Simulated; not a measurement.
# YCo5: which magnetic order is lowest

A self-consistent run ends on one state, which hangs on the start. Several orders of YCo5 are therefore started and their energies compared.

Method: PBE; plane-wave spin-polarised DFT, collinear, default PAW files, self-consistent single point.

### 1. The starting structure

The structure is hexagonal, space group P6/mmm (No. 191). The conventional cell has a = 4.942 Å, b = 4.942 Å, c = 3.976 Å, α = 90.00°, β = 90.00°, γ = 120.00°. Y has 18 Co at 2.85 to 3.17 Å nearest. Nearest to Co lie 9 Co at 2.45 to 2.85 Å and 3 Y at 2.85 Å. Nearest to Co lie 8 Co at 2.45 to 2.47 Å and 4 Y at 3.17 Å. Farther neighbours are not listed.

As a file:

```cif
data_structure
_symmetry_space_group_name_H-M 'P 1'
_symmetry_Int_Tables_number 1
_cell_length_a 4.9420
_cell_length_b 4.9420
_cell_length_c 3.9760
_cell_angle_alpha 90.000
_cell_angle_beta 90.000
_cell_angle_gamma 120.000
_cell_volume 84.10
loop_
_atom_site_label
_atom_site_type_symbol
_atom_site_fract_x
_atom_site_fract_y
_atom_site_fract_z
_atom_site_occupancy
Y1 Y 0.00000 0.00000 0.00000 1
Co2 Co 0.33333 0.66667 0.00000 1
Co3 Co 0.66667 0.33333 0.00000 1
Co4 Co 0.50000 0.00000 0.50000 1
Co5 Co 0.50000 0.50000 0.50000 1
Co6 Co 0.00000 0.50000 0.50000 1
```

### 2. Start 1: ferro +++++

The first start has every moment pointing the same way.

Contents of input.yaml:

```yaml
crystal:
  lattice:
    - [4.942, 0.0, 0.0]
    - [-2.471, 4.2798975455, 0.0]
    - [0.0, 0.0, 3.976]
  atoms:
    - { symbol: "Y", position: [0.0, 0.0, 0.0] }
    - { symbol: Co, position: [0.3333333333, 0.6666666667, 0.0], spin: 2.0 }
    - { symbol: Co, position: [0.6666666667, 0.3333333333, 0.0], spin: 2.0 }
    - { symbol: Co, position: [0.5, 0.0, 0.5], spin: 2.0 }
    - { symbol: Co, position: [0.5, 0.5, 0.5], spin: 2.0 }
    - { symbol: Co, position: [0.0, 0.5, 0.5], spin: 2.0 }
magnetization:
  spin_polarized: true
kpoints:
  mp_grid: { grid: [10, 10, 10] }
hamiltonian:
  xc: pbe
scf:
  occupations: { method: fermi_dirac, width: 0.1 }
  lower_state_search: "off"
checkpoint:
  write: ground.run
  compress: false
  write_wavefunctions: false
  write_every: 100000
```

The run is started by

```bash
$ dft run input.yaml --threads 4 --pin off --max-ram 8192MiB --backend cpu --events-out ev --progress --plain --runs-dir out
```

Numbers of over 12 decimals in the logs are rounded to 6 here.

Log:

```text
Engine: dft, aarch64-unknown-linux-gnu
Pseudopotentials: kind: paw
Pseudopotential: Y, paw, valence charge 11, recommended cutoff 420 eV (normal), Y.paw
Pseudopotential: Co, paw, valence charge 17, recommended cutoff 420 eV (normal), Co.paw
Functional definition: PBE
  parameter kappa = 0.804
  parameter beta = 0.066725
  exchange = pbe_x(kappa = kappa, mu = beta*pi^2/3)
  correlation = pbe_c(beta = beta)
Crystal: 6 atoms, lattice volume = 84.097 Å³
Basis set: ecut = 420 eV, 1675 PW (Γ)
Bands: 64, of which v1, the nominal top of the filled ones, is band 48 counted from 1 (47 counted from 0)
Symmetry: 24 space group operations
Space group: P6/mmm (ITA 191), of the structure as read, at distance tolerance 4.4e-5 Å
Magnetic group: BNS 191.233 (UNI 1463), of the structure as read, at distance tolerance 4.4e-5 Å
k-points: 84 of 1000
Non-local potential: Y, projectors of the file, l = 0: 3, l = 1: 2, l = 2: 2, l = 3: 1
Non-local potential: Co, projectors of the file, l = 0: 3, l = 1: 2, l = 2: 3, l = 3: 1
PAW form: soft (Blöchl's): semilocal exchange-correlation on the pseudo side does not see the compensation charge
PAW one-centre angular grid: Y, 590 points (default); XC on 64 Gauss nodes
PAW one-centre angular grid: Co, 590 points (default); XC on 64 Gauss nodes
Initial density: superposition of atomic densities (chi_scale 0.1, normalization cell, long waves kept (reshape's long-wave potential 0.00 eV rms))
Starting moments: Σ|m| = 10 μB on 5 of 6 sites
Initial wavefunctions: pseudopotential atomic-orbital guess
Functional: x = pbe(κ = 0.804, μ = 0.219515), c = pbe(β = 0.066725)
SCF iter   1: F=—  HF=-29480.362309 eV  |F-HF|=—  |Δ(HF+E_count)|=         —  Δρ=5.72e-2 (↑5.11e-2 ↓5.72e-2)  dr2=4.94e0  dr2_m=5.82e-1  M=7.797 μB ∫|m|=8.487 μB  β_m=0.30  ethr=3.10e-3  ⟨swp⟩=5.7  Hψ=32749  notcnv=0  defer=152
preconditioner: auto → Kerker (q_TF=auto, 2.789 Å⁻¹)  [metal: Δε(μ)=0.001 eV  Ē_g=8.814 eV  σ=0.100 eV  W_gap=0.00  n_scr=26 (ndim 8)  ℏωp=29.8 eV  f_vac=0.000  D(μ)=9.20/eV (n_scr^D=136)]
spin=Collinear: Kerker preconditioning applied to the charge; magnetization (m = ρ↑ − ρ↓) channel mixes plain (no charge-response kernel on spin).
SCF iter   2: F=—  HF=-29480.443401 eV  |F-HF|=—  |Δ(HF+E_count)|=   8.11e-2  Δρ=9.93e-2 (↑2.91e-2 ↓9.93e-2)  dr2=1.04e1  dr2_m=1.34e0  M=7.480 μB ∫|m|=8.277 μB  β_m=0.30  ethr=3.10e-3  ⟨swp⟩=2.0  Hψ=17602  notcnv=0  defer=554
SCF iter   3: F=—  HF=-29480.353201 eV  |F-HF|=—  |Δ(HF+E_count)|=   9.02e-2  Δρ=7.14e-2 (↑1.77e-2 ↓7.14e-2)  dr2=5.08e0  dr2_m=8.75e-1  M=7.284 μB ∫|m|=8.257 μB  β_m=0.30  ethr=3.10e-3  ⟨swp⟩=2.1  Hψ=14395  notcnv=0  defer=555
SCF iter   4: F=—  HF=-29480.234940 eV  |F-HF|=—  |Δ(HF+E_count)|=   1.18e-1  Δρ=1.27e-2 (↑1.10e-2 ↓1.27e-2)  dr2=4.39e-1  dr2_m=6.05e-2  M=7.297 μB ∫|m|=8.362 μB  β_m=0.30  ethr=3.10e-3  ⟨swp⟩=2.0  Hψ=13746  notcnv=0  defer=621
SCF iter   5: F=—  HF=-29480.255782 eV  |F-HF|=—  |Δ(HF+E_count)|=   2.08e-2  Δρ=3.55e-2 (↑1.02e-2 ↓3.55e-2)  dr2=1.27e0  dr2_m=1.83e-1  M=7.237 μB ∫|m|=8.389 μB  β_m=0.30  ethr=4.58e-4  ⟨swp⟩=2.1  Hψ=16684  notcnv=0  defer=626
SCF iter   6: F=—  HF=-29480.202059 eV  |F-HF|=—  |Δ(HF+E_count)|=   5.37e-2  Δρ=7.56e-3 (↑5.87e-3 ↓7.56e-3)  dr2=7.61e-2  dr2_m=1.51e-2  M=7.199 μB ∫|m|=8.433 μB  β_m=0.30  ethr=4.58e-4  ⟨swp⟩=2.0  Hψ=13249  notcnv=0  defer=619
SCF iter   7: F=—  HF=-29480.194156 eV  |F-HF|=—  |Δ(HF+E_count)|=   7.90e-3  Δρ=8.48e-3 (↑3.54e-3 ↓8.48e-3)  dr2=4.73e-2  dr2_m=1.82e-2  M=7.202 μB ∫|m|=8.507 μB  β_m=0.30  ethr=7.93e-5  ⟨swp⟩=2.0  Hψ=15708  notcnv=0  defer=618
Mixer restart at iter 7: flushing history
spin-set hold released at iteration 7 (site moments contracting): the magnetisation degrees of freedom join the quasi-Newton model from the next iteration; the mixer history was flushed
SCF iter   8: F=—  HF=-29480.209222 eV  |F-HF|=—  |Δ(HF+E_count)|=   1.51e-2  Δρ=1.21e-2 (↑4.33e-3 ↓1.21e-2)  dr2=1.74e-1  dr2_m=1.62e-2  M=7.202 μB ∫|m|=8.541 μB  β_m=0.18  ethr=4.92e-5  ⟨swp⟩=2.1  Hψ=12564  notcnv=0  defer=618  recentre
SCF iter   9: F=—  HF=-29480.204324 eV  |F-HF|=—  |Δ(HF+E_count)|=   4.90e-3  Δρ=9.90e-3 (↑2.62e-3 ↓9.90e-3)  dr2=7.53e-2  dr2_m=1.99e-2  M=7.182 μB ∫|m|=8.529 μB  β_m=0.07  ethr=4.92e-5  ⟨swp⟩=2.1  Hψ=12240  notcnv=0  defer=618
SCF iter  10: F=—  HF=-29480.208221 eV  |F-HF|=—  |Δ(HF+E_count)|=   3.90e-3  Δρ=3.01e-3 (↑2.03e-3 ↓3.01e-3)  dr2=3.94e-3  dr2_m=3.80e-3  M=7.179 μB ∫|m|=8.556 μB  β_m=0.16  ethr=4.92e-5  ⟨swp⟩=1.0  Hψ=10395  notcnv=0  defer=618
SCF iter  11: F=—  HF=-29480.216175 eV  |F-HF|=—  |Δ(HF+E_count)|=   7.95e-3  Δρ=1.32e-3 (↑9.49e-4 ↓1.32e-3)  dr2=5.50e-4  dr2_m=8.67e-4  M=7.151 μB ∫|m|=8.616 μB  β_m=0.31  ethr=4.10e-6  ⟨swp⟩=2.0  Hψ=16335  notcnv=0  defer=620
SCF iter  12: F=—  HF=-29480.217584 eV  |F-HF|=—  |Δ(HF+E_count)|=   1.41e-3  Δρ=5.13e-4 (↑5.13e-4 ↓4.85e-4)  dr2=2.98e-4  dr2_m=9.59e-5  M=7.143 μB ∫|m|=8.669 μB  β_m=0.64  ethr=5.73e-7  ⟨swp⟩=2.3  Hψ=18272  notcnv=0  defer=618
SCF iter  13: F=—  HF=-29480.217587 eV  |F-HF|=—  |Δ(HF+E_count)|=   2.51e-6  Δρ=7.33e-4 (↑2.95e-4 ↓7.33e-4)  dr2=5.67e-4  dr2_m=8.81e-5  M=7.145 μB ∫|m|=8.676 μB  β_m=0.81  ethr=3.10e-7  ⟨swp⟩=1.0  Hψ=10350  notcnv=0  defer=619
SCF iter  14: F=—  HF=-29480.217587 eV  |F-HF|=—  |Δ(HF+E_count)|=   4.60e-7  Δρ=2.88e-4 (↑1.51e-4 ↓2.88e-4)  dr2=9.25e-5  dr2_m=4.57e-6  M=7.148 μB ∫|m|=8.686 μB  β_m=0.86  ethr=3.10e-7  ⟨swp⟩=1.5  Hψ=11366  notcnv=0  defer=619
SCF iter  15: F=—  HF=-29480.217597 eV  |F-HF|=—  |Δ(HF+E_count)|=   1.02e-5  Δρ=1.52e-4 (↑7.74e-5 ↓1.52e-4)  dr2=2.67e-5  dr2_m=3.29e-6  M=7.146 μB ∫|m|=8.686 μB  β_m=0.75  ethr=9.64e-8  ⟨swp⟩=2.0  Hψ=13893  notcnv=0  defer=619
SCF iter  16: F=—  HF=-29480.217594 eV  |F-HF|=—  |Δ(HF+E_count)|=   2.93e-6  Δρ=4.96e-5 (↑2.40e-5 ↓4.96e-5)  dr2=1.55e-6  dr2_m=6.14e-7  M=7.148 μB ∫|m|=8.686 μB  β_m=0.81  ethr=2.78e-8  ⟨swp⟩=2.0  Hψ=13181  notcnv=0  defer=619
SCF iter  17: F=—  HF=-29480.217594 eV  |F-HF|=—  |Δ(HF+E_count)|=   2.77e-7  Δρ=9.65e-5 (↑1.17e-5 ↓9.65e-5)  dr2=8.41e-6  dr2_m=1.43e-6  M=7.148 μB ∫|m|=8.686 μB  β_m=0.81  ethr=1.61e-9  ⟨swp⟩=1.9  Hψ=13546  notcnv=0  defer=619
SCF iter  18: F=—  HF=-29480.217594 eV  |F-HF|=—  |Δ(HF+E_count)|=   1.81e-7  Δρ=4.12e-5 (↑1.04e-5 ↓4.12e-5)  dr2=1.66e-6  dr2_m=2.42e-7  M=7.147 μB ∫|m|=8.685 μB  β_m=0.90  ethr=1.61e-9  ⟨swp⟩=1.0  Hψ=10129  notcnv=0  defer=619
SCF iter  19: F=-29480.217594 eV  HF=-29480.217594 eV  |F-HF|=1.65e-8  |Δ(HF+E_count)|=   5.45e-8  Δρ=3.16e-6 (↑2.26e-6 ↓3.16e-6)  dr2=2.35e-8  dr2_m=5.31e-10  M=7.147 μB ∫|m|=8.685 μB  ethr=1.04e-10  ⟨swp⟩=1.4  Hψ=22393  notcnv=0
SCF 1 converged in 19 iterations: F = -29480.217594 eV  dr2 = 2.35e-8
  greatest PAW one-centre occupation: 1.001 electrons in one spin orbital (limit 2), on the Co atom at site 2 (counted from 0), in its partial waves of l = 1
SCF converged after 19 iterations
Magnetization: 7.1474 μB (51.5737 up, 44.4263 down)
Absolute magnetization: 8.6861 μB (∫|ρ↑−ρ↓|, with the PAW one-centre terms)
Spin contamination: 0.2982 ħ² per cell (⟨S²⟩ above its minimum at these occupations)
Per-site moments (μB) at R_I (Å): [(-0.179649, 1.176972), (1.562398, 1.009355), (1.562398, 1.009355), (1.588372, 1.009355), (1.588372, 1.009355), (1.588372, 1.009355)]
Free energy (F): -29480.217594 eV
Harris-Foulkes:  -29480.217594 eV  (|F-HF|=1.65e-8)
Internal energy: -29479.917517 eV  (E = F + TS)
E sigma→0 (E₀):  -29480.067556 eV
Entropy (-TS):   -0.300077 eV (-50.013 meV/atom)
Fermi energy:    15.644983 eV
--- Per-component energies (eV) ---
  E_band       = -1525.821182
  E_kinetic    = 2575.033429
  E_local      = -17835.324612  (includes V_loc(G=0)·N_el)
  E_nonlocal   = 2320.837941
  E_hartree    = 7569.384735
  E_xc         = -968.028454
  E_vxc        = -1224.418831  (∫ρ·V_xc dr)
  E_paw        = -10403.202562  (= ΣΔE_a)
  E_vpaw       = -2500.703767  (= ΣTr[D̂ρ^β])
  E_aug_tail   = 0.000461  (compensation charges beyond the density's cutoff)
  E_ewald      = -12738.618455
  E_smearing   = -0.300077  (= −TS)
  E_closure    = 0.000000  (closes the sum)
  Σ components = -29480.217594   (vs F -29480.217594, Δ=0.00e0)
```

It took 17 s on 4 threads of Arm Neoverse V2, shared host; peak memory 0.84 GiB.

Site moment by atom:

| atom | site moment (μB) |
| --- | --- |
| Y1 | -0.18 |
| Co2 | 1.56 |
| Co3 | 1.56 |
| Co4 | 1.59 |
| Co5 | 1.59 |
| Co6 | 1.59 |

The run ends ferromagnetic, with moments up to 1.59 μB.

### 3. Order 2, typed as antiferro q=(0,1/2,0) +−+−+−−+−+

Wavevectors q are in fractions of the reciprocal vectors of the first cell as typed.

Opposed moments come next; the k mesh has the same density, so that energies compare.

This order needs a doubled cell of 12 atoms.

input.yaml, the sections that differ from step 2:

```yaml
crystal:
  lattice:
    - [4.942, 0.0, 0.0]
    - [-4.942, 8.559795091, 0.0]
    - [0.0, 0.0, 3.976]
  atoms:
    - { symbol: "Y", position: [0.0, 0.0, 0.0] }
    - { symbol: "Y", position: [0.0, 0.5, 0.0] }
    - { symbol: Co, position: [0.3333333333, 0.3333333334, 0.0], spin: 2.0 }
    - { symbol: Co, position: [0.3333333333, 0.8333333333, 0.0], spin: -2.0 }
    - { symbol: Co, position: [0.6666666667, 0.1666666666, 0.0], spin: 2.0 }
    - { symbol: Co, position: [0.6666666667, 0.6666666666, 0.0], spin: -2.0 }
    - { symbol: Co, position: [0.5, 0.0, 0.5], spin: 2.0 }
    - { symbol: Co, position: [0.5, 0.5, 0.5], spin: -2.0 }
    - { symbol: Co, position: [0.5, 0.25, 0.5], spin: -2.0 }
    - { symbol: Co, position: [0.5, 0.75, 0.5], spin: 2.0 }
    - { symbol: Co, position: [0.0, 0.25, 0.5], spin: -2.0 }
    - { symbol: Co, position: [0.0, 0.75, 0.5], spin: 2.0 }
kpoints:
  mp_grid: { grid: [10, 5, 10] }
# magnetization, hamiltonian, scf, checkpoint: as in step 2
```

Log:

```text
Engine: dft, aarch64-unknown-linux-gnu
Pseudopotentials: kind: paw
Pseudopotential: Y, paw, valence charge 11, recommended cutoff 420 eV (normal), Y.paw
Pseudopotential: Co, paw, valence charge 17, recommended cutoff 420 eV (normal), Co.paw
Functional definition: PBE
  parameter kappa = 0.804
  parameter beta = 0.066725
  exchange = pbe_x(kappa = kappa, mu = beta*pi^2/3)
  correlation = pbe_c(beta = beta)
Crystal: 12 atoms, lattice volume = 168.195 Å³
Basis set: ecut = 420 eV, 3309 PW (Γ)
Bands: 128, of which v1, the nominal top of the filled ones, is band 96 counted from 1 (95 counted from 0)
Symmetry: 4 space group operations
Space group: Pmm2 (ITA 25), of the structure as read, at distance tolerance 5.5e-5 Å
Magnetic group: BNS 25.64 (UNI 162), of the structure as read, at distance tolerance 5.5e-5 Å
k-points: 108 of 500 (time reversal used)
Non-local potential: Y, projectors of the file, l = 0: 3, l = 1: 2, l = 2: 2, l = 3: 1
Non-local potential: Co, projectors of the file, l = 0: 3, l = 1: 2, l = 2: 3, l = 3: 1
PAW form: soft (Blöchl's): semilocal exchange-correlation on the pseudo side does not see the compensation charge
PAW one-centre angular grid: Y, 590 points (default); XC on 64 Gauss nodes
PAW one-centre angular grid: Co, 590 points (default); XC on 64 Gauss nodes
Initial density: superposition of atomic densities (chi_scale 0.1, normalization cell, long waves kept (reshape's long-wave potential 0.00 eV rms))
Starting moments: Σ|m| = 20 μB on 10 of 12 sites
Starting magnetic order: antiferromagnet; a translation exchanges its spin sublattices: spin-degenerate at every k-point
Initial wavefunctions: pseudopotential atomic-orbital guess
Functional: x = pbe(κ = 0.804, μ = 0.219515), c = pbe(β = 0.066725)
WARN: the translation (0, 0.5, 0) carries every atom to within crystal.symmetry.tolerance of an atom of its element with the starting moment reversed, but both spin channels are solved: site 2 translated lies 1.41e-10 (fractional; 8.56e-10 Å) from site 3 (counted from 0 in this solve's list of atoms, which can differ from the deck's where the deck declares a space group, asks for a supercell or sets defects), and one [...]
SCF iter   1: F=—  HF=-58959.249397 eV  |F-HF|=—  |Δ(HF+E_count)|=         —  Δρ=7.64e-2 (↑7.64e-2 ↓7.64e-2)  dr2=1.54e1  dr2_m=4.09e0  M=-0.000 μB ∫|m|=14.402 μB  β_m=0.30  ethr=3.10e-3  ⟨swp⟩=4.1  Hψ=82876  notcnv=0  defer=1831
preconditioner: auto → Kerker (q_TF=auto, 2.789 Å⁻¹)  [metal: Δε(μ)=0.000 eV  Ē_g=8.767 eV  σ=0.100 eV  W_gap=0.00  n_scr=60 (ndim 8)  ℏωp=29.8 eV  f_vac=0.000  D(μ)=22.45/eV (n_scr^D=324)]
spin=Collinear: Kerker preconditioning applied to the charge; magnetization (m = ρ↑ − ρ↓) channel mixes plain (no charge-response kernel on spin).
[...]
SCF iter   4: F=—  HF=-58958.839808 eV  |F-HF|=—  |Δ(HF+E_count)|=   1.55e-1  Δρ=3.27e-2 (↑3.27e-2 ↓3.27e-2)  dr2=1.86e0  dr2_m=1.28e0  M=-0.000 μB ∫|m|=12.669 μB  β_m=0.30  ethr=3.10e-3  ⟨swp⟩=2.0  Hψ=34632  notcnv=0  defer=2421
SCF iter   5: F=—  HF=-58959.053866 eV  |F-HF|=—  |Δ(HF+E_count)|=   2.14e-1  Δρ=4.98e-2 (↑4.98e-2 ↓4.98e-2)  dr2=9.23e0  dr2_m=1.58e0  M=0.000 μB ∫|m|=12.283 μB  β_m=0.30  ethr=9.69e-4  ⟨swp⟩=2.0  Hψ=30006  notcnv=0  defer=2454
SCF iter   6: F=—  HF=-58958.903726 eV  |F-HF|=—  |Δ(HF+E_count)|=   1.50e-1  Δρ=2.52e-2 (↑2.52e-2 ↓2.52e-2)  dr2=9.78e-1  dr2_m=6.83e-1  M=0.000 μB ∫|m|=12.027 μB  β_m=0.30  ethr=9.69e-4  ⟨swp⟩=2.0  Hψ=39840  notcnv=0  defer=2454
SCF iter   7: F=—  HF=-58958.892169 eV  |F-HF|=—  |Δ(HF+E_count)|=   1.16e-2  Δρ=2.19e-2 (↑2.19e-2 ↓2.19e-2)  dr2=6.56e-1  dr2_m=5.55e-1  M=0.000 μB ∫|m|=11.732 μB  β_m=0.30  ethr=5.09e-4  ⟨swp⟩=2.0  Hψ=34118  notcnv=0  defer=2408
SCF iter   8: F=—  HF=-58958.868401 eV  |F-HF|=—  |Δ(HF+E_count)|=   2.38e-2  Δρ=1.70e-2 (↑1.70e-2 ↓1.70e-2)  dr2=9.79e-2  dr2_m=4.23e-1  M=-0.000 μB ∫|m|=11.413 μB  β_m=0.30  ethr=3.42e-4  ⟨swp⟩=2.0  Hψ=27822  notcnv=0  defer=2408
SCF iter   9: F=—  HF=-58958.883647 eV  |F-HF|=—  |Δ(HF+E_count)|=   1.52e-2  Δρ=1.45e-2 (↑1.45e-2 ↓1.45e-2)  dr2=9.69e-3  dr2_m=3.20e-1  M=0.000 μB ∫|m|=11.207 μB  β_m=0.30  ethr=5.10e-5  ⟨swp⟩=1.1  Hψ=25300  notcnv=0  defer=2408
Mixer restart at iter 9: flushing history
spin-set hold released at iteration 9 (site moments contracting): the magnetisation degrees of freedom join the quasi-Newton model from the next iteration; the mixer history was flushed
[...]
SCF iter  19: F=—  HF=-58959.181378 eV  |F-HF|=—  |Δ(HF+E_count)|=   1.29e-1  Δρ=3.33e-2 (↑2.03e-2 ↓3.33e-2)  dr2=3.91e0  dr2_m=2.98e-1  M=0.162 μB ∫|m|=6.621 μB  β_m=0.79  ethr=5.05e-6  ⟨swp⟩=2.4  Hψ=52612  notcnv=0  defer=2426  recentre
[...]
SCF iter  22: F=—  HF=-58959.235257 eV  |F-HF|=—  |Δ(HF+E_count)|=   1.07e-1  Δρ=2.41e-2 (↑2.41e-2 ↓1.27e-2)  dr2=1.76e0  dr2_m=2.58e-1  M=-0.250 μB ∫|m|=7.225 μB  β_m=0.92  ethr=5.05e-6  ⟨swp⟩=2.1  Hψ=50371  notcnv=0  defer=2428  recentre
[...]
SCF iter  24: F=—  HF=-58959.130529 eV  |F-HF|=—  |Δ(HF+E_count)|=   3.70e-2  Δρ=2.13e-2 (↑1.60e-2 ↓2.13e-2)  dr2=1.63e0  dr2_m=1.58e-1  M=-0.371 μB ∫|m|=6.983 μB  β_m=0.12  ethr=5.05e-6  ⟨swp⟩=2.2  Hψ=51697  notcnv=0  defer=2428
SCF iter  25: F=—  HF=-58959.118474 eV  |F-HF|=—  |Δ(HF+E_count)|=   1.21e-2  Δρ=1.04e-2 (↑8.68e-3 ↓1.04e-2)  dr2=9.53e-2  dr2_m=1.18e-1  M=0.005 μB ∫|m|=6.426 μB  β_m=0.99  ethr=5.05e-6  ⟨swp⟩=2.0  Hψ=50920  notcnv=0  defer=2428
SCF iter  26: F=—  HF=-58959.080235 eV  |F-HF|=—  |Δ(HF+E_count)|=   3.82e-2  Δρ=1.20e-2 (↑1.20e-2 ↓1.17e-2)  dr2=3.95e-1  dr2_m=1.19e-1  M=0.026 μB ∫|m|=7.355 μB  β_m=1.00  ethr=5.05e-6  ⟨swp⟩=2.2  Hψ=51028  notcnv=0  defer=2428
SCF iter  27: F=—  HF=-58959.092816 eV  |F-HF|=—  |Δ(HF+E_count)|=   1.26e-2  Δρ=2.14e-2 (↑1.12e-2 ↓2.14e-2)  dr2=1.43e0  dr2_m=1.33e-1  M=0.212 μB ∫|m|=7.613 μB  β_m=0.35  ethr=5.05e-6  ⟨swp⟩=2.0  Hψ=48975  notcnv=0  defer=2428  recentre
SCF iter  28: F=—  HF=-58959.103391 eV  |F-HF|=—  |Δ(HF+E_count)|=   1.06e-2  Δρ=1.09e-2 (↑9.26e-3 ↓1.09e-2)  dr2=2.08e-1  dr2_m=1.07e-1  M=0.040 μB ∫|m|=6.816 μB  β_m=0.49  ethr=5.05e-6  ⟨swp⟩=2.0  Hψ=50256  notcnv=0  defer=2428
Error: SIGTERM received: cancelled by the caller after 28 completed SCF iterations
```

Wall time 4.3 min (4 threads); peak memory 3.1 GiB.

Residual by cycle:

cycle, log10 residual and a bar from the least value:
```
        1        1.2 ##############################
        3        1.0 ############################
        6        0.0 ################
        8       -1.0 ####
       11        0.5 #####################
       13        0.0 ################
       16       -0.4 ###########
       18       -1.3 
       21       -0.6 ########
       23        0.0 ################
       26       -0.4 ###########
       28       -0.7 ########
```

The run was cut off at its time limit.

After 28 cycles the residual stands at 0.21.

The program's message: “Error: SIGTERM received: cancelled by the caller after 28 completed SCF iterations”

(Continued in part 2 of 2.)

[Logs and program files are shortened in this print: banners, set-up blocks, solver, clock and traceback lines can be left out without a mark of their own.]

[Logs are printed without paths, hosts, clocks, repeated set-up lines and the standing remarks that a program may print on its own settings, such as how far it seeks lower states.]

[Hosts, paths, dates, database ids (printed as entryN), source tags and the programs' standing remarks are cut or masked in the printed files.]

[Where a cell is said to come from a database of computed structures, the database is the Materials Project.]
